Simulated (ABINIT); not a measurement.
# KF (Pm-3m): a self-consistent loop beyond G0W0, cycle by cycle, part 2 of 4

Wanted: G0W0 and self-consistent gaps of KF (Pm-3m), with the cost of the cycles.

ABINIT 10.8.3; LDA and many-body steps on it, plane waves. Known limits of the many-body steps: not at the basis limit; coarse k mesh.

So far. Step 4 (G0W0): The gap on the mesh goes from 5.94 eV to 10.09 eV, a correction of +4.16 eV. Step 5 (QSGW, cycle 1): Against G0W0 in ABINIT (4×4×4 mesh, 27 bands, screening to 87.1 eV, Godby-Needs plasmon pole), the gap moves by +0.761 eV.

## (6) Screening, 4×4×4 mesh, 27 bands, screening to 87.1 eV

This step: RPA screening on LDA, plane waves, norm-conserving pseudopotentials.

The input, run.abi:

```
acell 3*1.0 Angstrom
rprim 
  3.258955000000 0.000000000000 0.000000000000
  0.000000000000 3.258955000000 0.000000000000
  0.000000000000 0.000000000000 3.258955000000
ntypat 2
znucl 19 9
natom 2
typat 1 2
xred 
  0.000000000000 0.000000000000 0.000000000000
  0.500000000000 0.500000000000 0.500000000000
pp_dirpath "pseudos"
pseudos "K.upf, F.upf"
ecut 36
ngkpt 4 4 4
nshiftk 1
shiftk 0 0 0
kptopt 1
chksymbreak 0
istwfk *1
occopt 1
irdwfk 1
optdriver 3
nband 27
ecuteps 3.2
inclvkb 2
awtr 1
symchi 1
gwcalctyp 28
mbpt_sciss 5.753 eV
nqptdm 1
qptdm 
  0 0 0
indata_prefix "in"
outdata_prefix "out"
tmpdata_prefix "tmp"
```

Launch:

```bash
$ OMP_NUM_THREADS=1 mpirun -n 4 abinit run.abi > log
```

Output:

```text
.Version 10.8.3 of ABINIT. v10.8.2 released Aug 2026.

 Symmetries : space group Pm -3 m (#221); Bravais cP (primitive cubic)
[... echo of the input left out ...]
== DATASET  1 ==================================================================
-   mpi_nproc: 4, omp_nthreads: 1 (-1 if OMP is not activated)

--- !DatasetInfo
iteration_state: {dtset: 1, }
dimensions: {natom: 2, nkpt: 10, mband: 27, nsppol: 1, nspinor: 1, nspden: 1, mpw: 2469, }
cutoff_energies: {ecut:  36.0, pawecutdg:  -1.0, }
electrons: {nelect:   1.60000000E+01, charge:   0.00000000E+00, occopt:   1.00000000E+00, tsmear:   1.00000000E-02, }

 SCREENING: Calculation of the susceptibility and dielectric matrices

 Based on a program developped by R.W. Godby, V. Olevano, G. Onida, and L. Reining.
 Incorporated in ABINIT by V. Olevano, G.-M. Rignanese, and M. Torrent.
.Using double precision arithmetic ; gwpc =  8

[... cell and pseudopotentials left out ...]
--------------------------------------------------------------------------------

 ==== K-mesh for the wavefunctions ====
 Number of points in the irreducible wedge :    10
[... list of points left out ...]
 Together with 48 symmetry operations and time-reversal symmetry
 yields    64 points in the full Brillouin Zone.

 ==== Q-mesh for the screening function ====
 Number of points in the irreducible wedge :    10
[... list of points left out ...]
 Together with 48 symmetry operations and time-reversal symmetry
 yields    64 points in the full Brillouin Zone.

 setmesh: FFT mesh size selected  =    24x   24x   24
          total number of points  =        13824

 vcoul_init : cutoff-mode = AUXILIARY_FUNCTION
 q-points for optical limit:   1
     1)      0.000010    0.000020    0.000030

 Dielectric matrix will be calculated only for some
 selected q points provided by the user through the input variables
 nqptdm and qptdm

- screening: taking advantage of time-reversal symmetry
- Maximum band index for partially occupied states nbvw = 8
- Remaining bands to be divided among processors   nbcw = 19
- Number of bands treated by each node ~4

 rdqps: reading QP wavefunctions of the previous step
        looking for file in_QPS
 file not found, 1st iteration initialized with KS eigenelements

 screening : performing a first self-consistency
 update of the energies in W by a scissor operator
 applying a scissor operator of [eV] :   5.753

 Number of electrons calculated from density =   16.0000; Expected =   16.0000
 average of density, n =  0.068500
 r_s =    1.5161
 omega_plasma =   25.2464 [eV]

 calculating chi0 at frequencies [eV] :
  1    0.000000E+00    0.000000E+00
  2    0.000000E+00    2.524642E+01

--------------------------------------------------------------------------------
  q-point number  1        q = ( 0.000000, 0.000000, 0.000000) [r.l.u.]
--------------------------------------------------------------------------------
[... chi0 elements left out ...]
 For q-point:  0.000010 0.000020 0.000030
  dielectric constant =   1.7809
  dielectric constant without local fields =   1.9062

  Average fulfillment of the sum rule on Im[epsilon] for q-point    1 :     37.85  [%]
[... wings left out ...]
== END DATASET(S) ==============================================================
================================================================================

 -outvars: echo values of variables after computation  --------
           etotal      0.0000000000E+00
            nband          27
             nkpt          10
          spgroup         221
 [... the other variables as echoed above ...]

 Calculation completed.
```

It took 2.9 s on 4 MPI ranks of Arm Neoverse V1, shared host; peak memory 0.11 GiB.

This step gave:

```
ε∞ with local fields, on this mesh, along the program's q direction : 1.781
the same without local fields                                       : 1.906
plasma frequency                                                    : 25.25 eV
plane waves in the screening matrix                                 : 81
```

This screening uses the functional's bands under a rigid shift, the mean opening of the cycle before.

## (7) Screening, 4×4×4 mesh, 27 bands, screening to 87.1 eV

This step: RPA screening on LDA from quasiparticle energies and orbitals, plane waves, norm-conserving pseudopotentials.

run.abi: that of step 6 with these lines changed.

```diff
@@ -29,7 +29,15 @@
 symchi 1
+irdqps 1
 gwcalctyp 28
-mbpt_sciss 5.753 eV
-nqptdm 1
+nqptdm 9
 qptdm 
-  0 0 0
+  0.2500000000 0.0000000000 0.0000000000
+  0.5000000000 0.0000000000 0.0000000000
+  0.2500000000 0.2500000000 0.0000000000
+  0.5000000000 0.2500000000 0.0000000000
+  0.5000000000 0.5000000000 0.0000000000
+  0.2500000000 0.2500000000 0.2500000000
+  0.5000000000 0.2500000000 0.2500000000
+  0.5000000000 0.5000000000 0.2500000000
+  0.5000000000 0.5000000000 0.5000000000
 indata_prefix "in"
```

The input, mrgscr.stdin:

```
2
merged
q0_SCR
out_SCR
1
```

Launch:

```bash
$ OMP_NUM_THREADS=1 mpirun -n 4 abinit run.abi > log; mrgscr < mrgscr.stdin
```

Output:

```text
.Version 10.8.3 of ABINIT. v10.8.2 released Aug 2026.

 Symmetries : space group Pm -3 m (#221); Bravais cP (primitive cubic)
[... echo of the input left out ...]
== DATASET  1 ==================================================================
-   mpi_nproc: 4, omp_nthreads: 1 (-1 if OMP is not activated)

--- !DatasetInfo
iteration_state: {dtset: 1, }
dimensions: {natom: 2, nkpt: 10, mband: 27, nsppol: 1, nspinor: 1, nspden: 1, mpw: 2469, }
cutoff_energies: {ecut:  36.0, pawecutdg:  -1.0, }
[...]
q-point number  1        q = ( 0.250000, 0.000000, 0.000000) [r.l.u.]
--------------------------------------------------------------------------------
[... chi0 elements left out ...]
  Average fulfillment of the sum rule on Im[epsilon] for q-point    2 :     65.21  [%]

--------------------------------------------------------------------------------
  q-point number  2        q = ( 0.500000, 0.000000, 0.000000) [r.l.u.]
--------------------------------------------------------------------------------
[... chi0 elements left out ...]
  Average fulfillment of the sum rule on Im[epsilon] for q-point    3 :     54.63  [%]

 [... 7 further q-points ...]
```

It took 5.1 s on 4 MPI ranks; peak memory 0.39 GiB.

Numbers from this step:

```
plasma frequency                    : 25.25 eV
plane waves in the screening matrix : 81
```

This screening reads the quasiparticle levels of the cycle before.

## (8) QSGW, cycle 2

The corrected levels of the last cycle go back in.

This step: QSGW on LDA, plane waves, norm-conserving pseudopotentials.

run.abi: that of step 7 with these lines changed.

```diff
@@ -23,12 +23,10 @@
 irdwfk 1
-optdriver 3
+optdriver 4
 nband 27
-ecuteps 3.2
-inclvkb 2
-awtr 1
-symchi 1
-irdqps 1
 gwcalctyp 28
-nqptdm 9
-qptdm 
+ecutsigx 36
+symsigma 0
+nkptgw 10
+kptgw 
+  0.0000000000 0.0000000000 0.0000000000
   0.2500000000 0.0000000000 0.0000000000
@@ -42,2 +40,18 @@
   0.5000000000 0.5000000000 0.5000000000
+bdgw 
+  1 14
+  1 14
+  1 14
+  1 14
+  1 14
+  1 14
+  1 14
+  1 14
+  1 14
+  1 14
+ecuteps 3.2
+irdscr 1
+ppmodel 1
+irdqps 1
+rhoqpmix 0.3
 indata_prefix "in"
```

Launch:

```bash
$ OMP_NUM_THREADS=1 mpirun -n 4 abinit run.abi > log
```

Output:

```text
.Version 10.8.3 of ABINIT. v10.8.2 released Aug 2026.

 Symmetries : space group Pm -3 m (#221); Bravais cP (primitive cubic)
[... echo of the input left out ...]
== DATASET  1 ==================================================================
-   mpi_nproc: 4, omp_nthreads: 1 (-1 if OMP is not activated)

--- !DatasetInfo
iteration_state: {dtset: 1, }
dimensions: {natom: 2, nkpt: 10, mband: 27, nsppol: 1, nspinor: 1, nspden: 1, mpw: 2469, }
cutoff_energies: {ecut:  36.0, pawecutdg:  -1.0, }
[...]
.  kptgw no:  3; Maximum DeltaE = (  -2.900  -0.033) for band index:  1
[...]
.  kptgw no:  9; Maximum DeltaE = (  -2.997  -0.051) for band index:  1
.  kptgw no: 10; Maximum DeltaE = (  -2.965  -0.039) for band index:  1

== END DATASET(S) ==============================================================
================================================================================

 -outvars: echo values of variables after computation  --------
           etotal      0.0000000000E+00
            nband          27
             nkpt          10
          spgroup         221
 [... the other variables as echoed above ...]

 Calculation completed.
```

Elapsed: 34 s, on 4 MPI ranks; peak memory 0.85 GiB.

This step gave:

| Item | Value |
| --- | --- |
| quasiparticle gap on the mesh | 12.05 eV |
| gap of the density functional on the mesh | 5.937 eV |
| k of the valence top | 0.5, 0.5, 0 |
| k of the conduction bottom | 0, 0, 0 |
| least direct quasiparticle gap on the computed points | 12.09 eV |

Against the cycle before, the gap moves by +1.196 eV.

## (9) Screening, 4×4×4 mesh, 27 bands, screening to 87.1 eV

This step: RPA screening on LDA, plane waves, norm-conserving pseudopotentials.

The input, run.abi:

```
acell 3*1.0 Angstrom
rprim 
  3.258955000000 0.000000000000 0.000000000000
  0.000000000000 3.258955000000 0.000000000000
  0.000000000000 0.000000000000 3.258955000000
ntypat 2
znucl 19 9
natom 2
typat 1 2
xred 
  0.000000000000 0.000000000000 0.000000000000
  0.500000000000 0.500000000000 0.500000000000
pp_dirpath "pseudos"
pseudos "K.upf, F.upf"
ecut 36
ngkpt 4 4 4
nshiftk 1
shiftk 0 0 0
kptopt 1
chksymbreak 0
istwfk *1
occopt 1
irdwfk 1
optdriver 3
nband 27
ecuteps 3.2
inclvkb 2
awtr 1
symchi 1
gwcalctyp 28
mbpt_sciss 6.881 eV
nqptdm 1
qptdm 
  0 0 0
indata_prefix "in"
outdata_prefix "out"
tmpdata_prefix "tmp"
```

Output:

```text
.Version 10.8.3 of ABINIT. v10.8.2 released Aug 2026.

 Symmetries : space group Pm -3 m (#221); Bravais cP (primitive cubic)
[... echo of the input left out ...]
== DATASET  1 ==================================================================
-   mpi_nproc: 4, omp_nthreads: 1 (-1 if OMP is not activated)

--- !DatasetInfo
iteration_state: {dtset: 1, }
dimensions: {natom: 2, nkpt: 10, mband: 27, nsppol: 1, nspinor: 1, nspden: 1, mpw: 2469, }
cutoff_energies: {ecut:  36.0, pawecutdg:  -1.0, }
[...]
[... chi0 elements left out ...]
 For q-point:  0.000010 0.000020 0.000030
  dielectric constant =   1.7426
  dielectric constant without local fields =   1.8593

  Average fulfillment of the sum rule on Im[epsilon] for q-point    1 :     39.18  [%]
[... wings left out ...]
== END DATASET(S) ==============================================================
================================================================================

 -outvars: echo values of variables after computation  --------
           etotal      0.0000000000E+00
            nband          27
             nkpt          10
          spgroup         221
 [... the other variables as echoed above ...]

 Calculation completed.
```

Elapsed: 2.7 s, on 4 MPI ranks; peak memory 0.11 GiB.

This step gave:

```
ε∞ with local fields, on this mesh, along the program's q direction : 1.743
the same without local fields                                       : 1.859
plasma frequency                                                    : 25.25 eV
plane waves in the screening matrix                                 : 81
```

This screening uses the functional's bands under a rigid shift, the mean opening of the cycle before.

## (10) Screening, 4×4×4 mesh, 27 bands, screening to 87.1 eV

This step: RPA screening on LDA from quasiparticle energies and orbitals, plane waves, norm-conserving pseudopotentials.

run.abi: that of step 9 with these lines changed.

```diff
@@ -29,7 +29,15 @@
 symchi 1
+irdqps 1
 gwcalctyp 28
-mbpt_sciss 6.881 eV
-nqptdm 1
+nqptdm 9
 qptdm 
-  0 0 0
+  0.2500000000 0.0000000000 0.0000000000
+  0.5000000000 0.0000000000 0.0000000000
+  0.2500000000 0.2500000000 0.0000000000
+  0.5000000000 0.2500000000 0.0000000000
+  0.5000000000 0.5000000000 0.0000000000
+  0.2500000000 0.2500000000 0.2500000000
+  0.5000000000 0.2500000000 0.2500000000
+  0.5000000000 0.5000000000 0.2500000000
+  0.5000000000 0.5000000000 0.5000000000
 indata_prefix "in"
```

mrgscr.stdin is that of step 7.

Launch:

```bash
$ OMP_NUM_THREADS=1 mpirun -n 4 abinit run.abi > log; mrgscr < mrgscr.stdin
```

Output:

```text
.Version 10.8.3 of ABINIT. v10.8.2 released Aug 2026.

 Symmetries : space group Pm -3 m (#221); Bravais cP (primitive cubic)
[... echo of the input left out ...]
== DATASET  1 ==================================================================
-   mpi_nproc: 4, omp_nthreads: 1 (-1 if OMP is not activated)

--- !DatasetInfo
iteration_state: {dtset: 1, }
dimensions: {natom: 2, nkpt: 10, mband: 27, nsppol: 1, nspinor: 1, nspden: 1, mpw: 2469, }
cutoff_energies: {ecut:  36.0, pawecutdg:  -1.0, }
[...]
q-point number  1        q = ( 0.250000, 0.000000, 0.000000) [r.l.u.]
--------------------------------------------------------------------------------
[... chi0 elements left out ...]
  Average fulfillment of the sum rule on Im[epsilon] for q-point    2 :     66.24  [%]

--------------------------------------------------------------------------------
  q-point number  2        q = ( 0.500000, 0.000000, 0.000000) [r.l.u.]
--------------------------------------------------------------------------------
[... chi0 elements left out ...]
  Average fulfillment of the sum rule on Im[epsilon] for q-point    3 :     55.51  [%]

 [... 7 further q-points ...]
```

The job ended after 4.8 s (4 MPI ranks; peak memory 0.39 GiB; 19 s of CPU time).

Numbers from this step:

| Property | Result |
| --- | --- |
| plasma frequency | 25.25 eV |
| plane waves in the screening matrix | 81 |

This screening reads the quasiparticle levels of the cycle before.

## (11) QSGW, cycle 3

This step: QSGW on LDA, plane waves, norm-conserving pseudopotentials.

run.abi: that of step 10 with these lines changed.

```diff
@@ -23,12 +23,10 @@
 irdwfk 1
-optdriver 3
+optdriver 4
 nband 27
-ecuteps 3.2
-inclvkb 2
-awtr 1
-symchi 1
-irdqps 1
 gwcalctyp 28
-nqptdm 9
-qptdm 
+ecutsigx 36
+symsigma 0
+nkptgw 10
+kptgw 
+  0.0000000000 0.0000000000 0.0000000000
   0.2500000000 0.0000000000 0.0000000000
@@ -42,2 +40,18 @@
   0.5000000000 0.5000000000 0.5000000000
+bdgw 
+  1 14
+  1 14
+  1 14
+  1 14
+  1 14
+  1 14
+  1 14
+  1 14
+  1 14
+  1 14
+ecuteps 3.2
+irdscr 1
+ppmodel 1
+irdqps 1
+rhoqpmix 0.3
 indata_prefix "in"
```

Launch:

```bash
$ OMP_NUM_THREADS=1 mpirun -n 4 abinit run.abi > log
```

Output:

```text
.Version 10.8.3 of ABINIT. v10.8.2 released Aug 2026.

 Symmetries : space group Pm -3 m (#221); Bravais cP (primitive cubic)
[... echo of the input left out ...]
== DATASET  1 ==================================================================
-   mpi_nproc: 4, omp_nthreads: 1 (-1 if OMP is not activated)

--- !DatasetInfo
iteration_state: {dtset: 1, }
dimensions: {natom: 2, nkpt: 10, mband: 27, nsppol: 1, nspinor: 1, nspden: 1, mpw: 2469, }
cutoff_energies: {ecut:  36.0, pawecutdg:  -1.0, }
[...]
.  kptgw no:  3; Maximum DeltaE = (   0.245   0.062) for band index:  1
[...]
.  kptgw no:  9; Maximum DeltaE = (   0.290   0.000) for band index:  1
.  kptgw no: 10; Maximum DeltaE = (  -0.116   0.132) for band index:  2

== END DATASET(S) ==============================================================
================================================================================

 -outvars: echo values of variables after computation  --------
           etotal      0.0000000000E+00
            nband          27
             nkpt          10
          spgroup         221
 [... the other variables as echoed above ...]

 Calculation completed.
```

Elapsed: 33 s, on 4 MPI ranks; peak memory 0.85 GiB.

This step gave:

| Item | Value |
| --- | --- |
| quasiparticle gap on the mesh | 12.22 eV |
| gap of the density functional on the mesh | 5.937 eV |
| k of the valence top | 0.5, 0.5, 0 |
| k of the conduction bottom | 0, 0, 0 |
| least direct quasiparticle gap on the computed points | 12.26 eV |

Against the cycle before, the gap moves by +0.169 eV.

## (12) Screening, 4×4×4 mesh, 27 bands, screening to 87.1 eV

This step: RPA screening on LDA, plane waves, norm-conserving pseudopotentials.

The input, run.abi:

```
acell 3*1.0 Angstrom
rprim 
  3.258955000000 0.000000000000 0.000000000000
  0.000000000000 3.258955000000 0.000000000000
  0.000000000000 0.000000000000 3.258955000000
ntypat 2
znucl 19 9
natom 2
typat 1 2
xred 
  0.000000000000 0.000000000000 0.000000000000
  0.500000000000 0.500000000000 0.500000000000
pp_dirpath "pseudos"
pseudos "K.upf, F.upf"
ecut 36
ngkpt 4 4 4
nshiftk 1
shiftk 0 0 0
kptopt 1
chksymbreak 0
istwfk *1
occopt 1
irdwfk 1
optdriver 3
nband 27
ecuteps 3.2
inclvkb 2
awtr 1
symchi 1
gwcalctyp 28
mbpt_sciss 7.041 eV
nqptdm 1
qptdm 
  0 0 0
indata_prefix "in"
outdata_prefix "out"
tmpdata_prefix "tmp"
```

Output:

```text
.Version 10.8.3 of ABINIT. v10.8.2 released Aug 2026.

 Symmetries : space group Pm -3 m (#221); Bravais cP (primitive cubic)
[... echo of the input left out ...]
== DATASET  1 ==================================================================
-   mpi_nproc: 4, omp_nthreads: 1 (-1 if OMP is not activated)

--- !DatasetInfo
iteration_state: {dtset: 1, }
dimensions: {natom: 2, nkpt: 10, mband: 27, nsppol: 1, nspinor: 1, nspden: 1, mpw: 2469, }
cutoff_energies: {ecut:  36.0, pawecutdg:  -1.0, }
[...]
[... chi0 elements left out ...]
 For q-point:  0.000010 0.000020 0.000030
  dielectric constant =   1.7375
  dielectric constant without local fields =   1.8531

  Average fulfillment of the sum rule on Im[epsilon] for q-point    1 :     39.37  [%]
[... wings left out ...]
== END DATASET(S) ==============================================================
================================================================================

 -outvars: echo values of variables after computation  --------
           etotal      0.0000000000E+00
            nband          27
             nkpt          10
          spgroup         221
 [... the other variables as echoed above ...]

 Calculation completed.
```

Run time: 2.7 s. Hardware: 4 MPI ranks; peak memory 0.11 GiB.

Numbers from this step:

```yaml
eps_infinity_with_local_fields_on_this_mesh_along_the_program_s_q_direction: 1.738
the_same_without_local_fields: 1.853
plasma_frequency: 25.25 eV
plane_waves_in_the_screening_matrix: 81
```

This screening uses the functional's bands under a rigid shift, the mean opening of the cycle before.

## (13) Screening, 4×4×4 mesh, 27 bands, screening to 87.1 eV

This step: RPA screening on LDA from quasiparticle energies and orbitals, plane waves, norm-conserving pseudopotentials.

run.abi: that of step 12 with these lines changed.

```diff
@@ -29,7 +29,15 @@
 symchi 1
+irdqps 1
 gwcalctyp 28
-mbpt_sciss 7.041 eV
-nqptdm 1
+nqptdm 9
 qptdm 
-  0 0 0
+  0.2500000000 0.0000000000 0.0000000000
+  0.5000000000 0.0000000000 0.0000000000
+  0.2500000000 0.2500000000 0.0000000000
+  0.5000000000 0.2500000000 0.0000000000
+  0.5000000000 0.5000000000 0.0000000000
+  0.2500000000 0.2500000000 0.2500000000
+  0.5000000000 0.2500000000 0.2500000000
+  0.5000000000 0.5000000000 0.2500000000
+  0.5000000000 0.5000000000 0.5000000000
 indata_prefix "in"
```

mrgscr.stdin is that of step 10.

Launch:

```bash
$ OMP_NUM_THREADS=1 mpirun -n 4 abinit run.abi > log; mrgscr < mrgscr.stdin
```

Output:

```text
.Version 10.8.3 of ABINIT. v10.8.2 released Aug 2026.

 Symmetries : space group Pm -3 m (#221); Bravais cP (primitive cubic)
[... echo of the input left out ...]
== DATASET  1 ==================================================================
-   mpi_nproc: 4, omp_nthreads: 1 (-1 if OMP is not activated)

--- !DatasetInfo
iteration_state: {dtset: 1, }
dimensions: {natom: 2, nkpt: 10, mband: 27, nsppol: 1, nspinor: 1, nspden: 1, mpw: 2469, }
cutoff_energies: {ecut:  36.0, pawecutdg:  -1.0, }
[...]
q-point number  1        q = ( 0.250000, 0.000000, 0.000000) [r.l.u.]
--------------------------------------------------------------------------------
[... chi0 elements left out ...]
  Average fulfillment of the sum rule on Im[epsilon] for q-point    2 :     66.46  [%]

--------------------------------------------------------------------------------
  q-point number  2        q = ( 0.500000, 0.000000, 0.000000) [r.l.u.]
--------------------------------------------------------------------------------
[... chi0 elements left out ...]
  Average fulfillment of the sum rule on Im[epsilon] for q-point    3 :     55.67  [%]

 [... 7 further q-points ...]
```

It took 4.7 s on 4 MPI ranks; peak memory 0.39 GiB.

This step gave:

- plasma frequency: 25.25 eV
- plane waves in the screening matrix: 81

This screening reads the quasiparticle levels of the cycle before.

(Part 2 of 4 ends here.)

[Paths, hosts, dates, memory and timing lines, banners, echoed tables and standing remarks are left out of the program output.]

[Logs are printed without paths, hosts, clocks, repeated set-up lines and the standing remarks that a program may print on its own settings, such as how far it seeks lower states.]

[Runs of the session that timed out or met a known fault of the program may be left out.]

[Hosts, paths, dates, database ids (printed as entryN), source tags and the programs' standing remarks are cut or masked in the printed files.]

[G0W0 gaps are taken among the corrected bands and points alone; a level outside them can change the order at an edge.]

[Where the unnamed code stands beside ABINIT at settings called matched, ABINIT's density can come from a denser mesh and the files from another edition; pairs whose starting gaps differed by over 0.03 eV were left out, so agreement reads better than it is.]
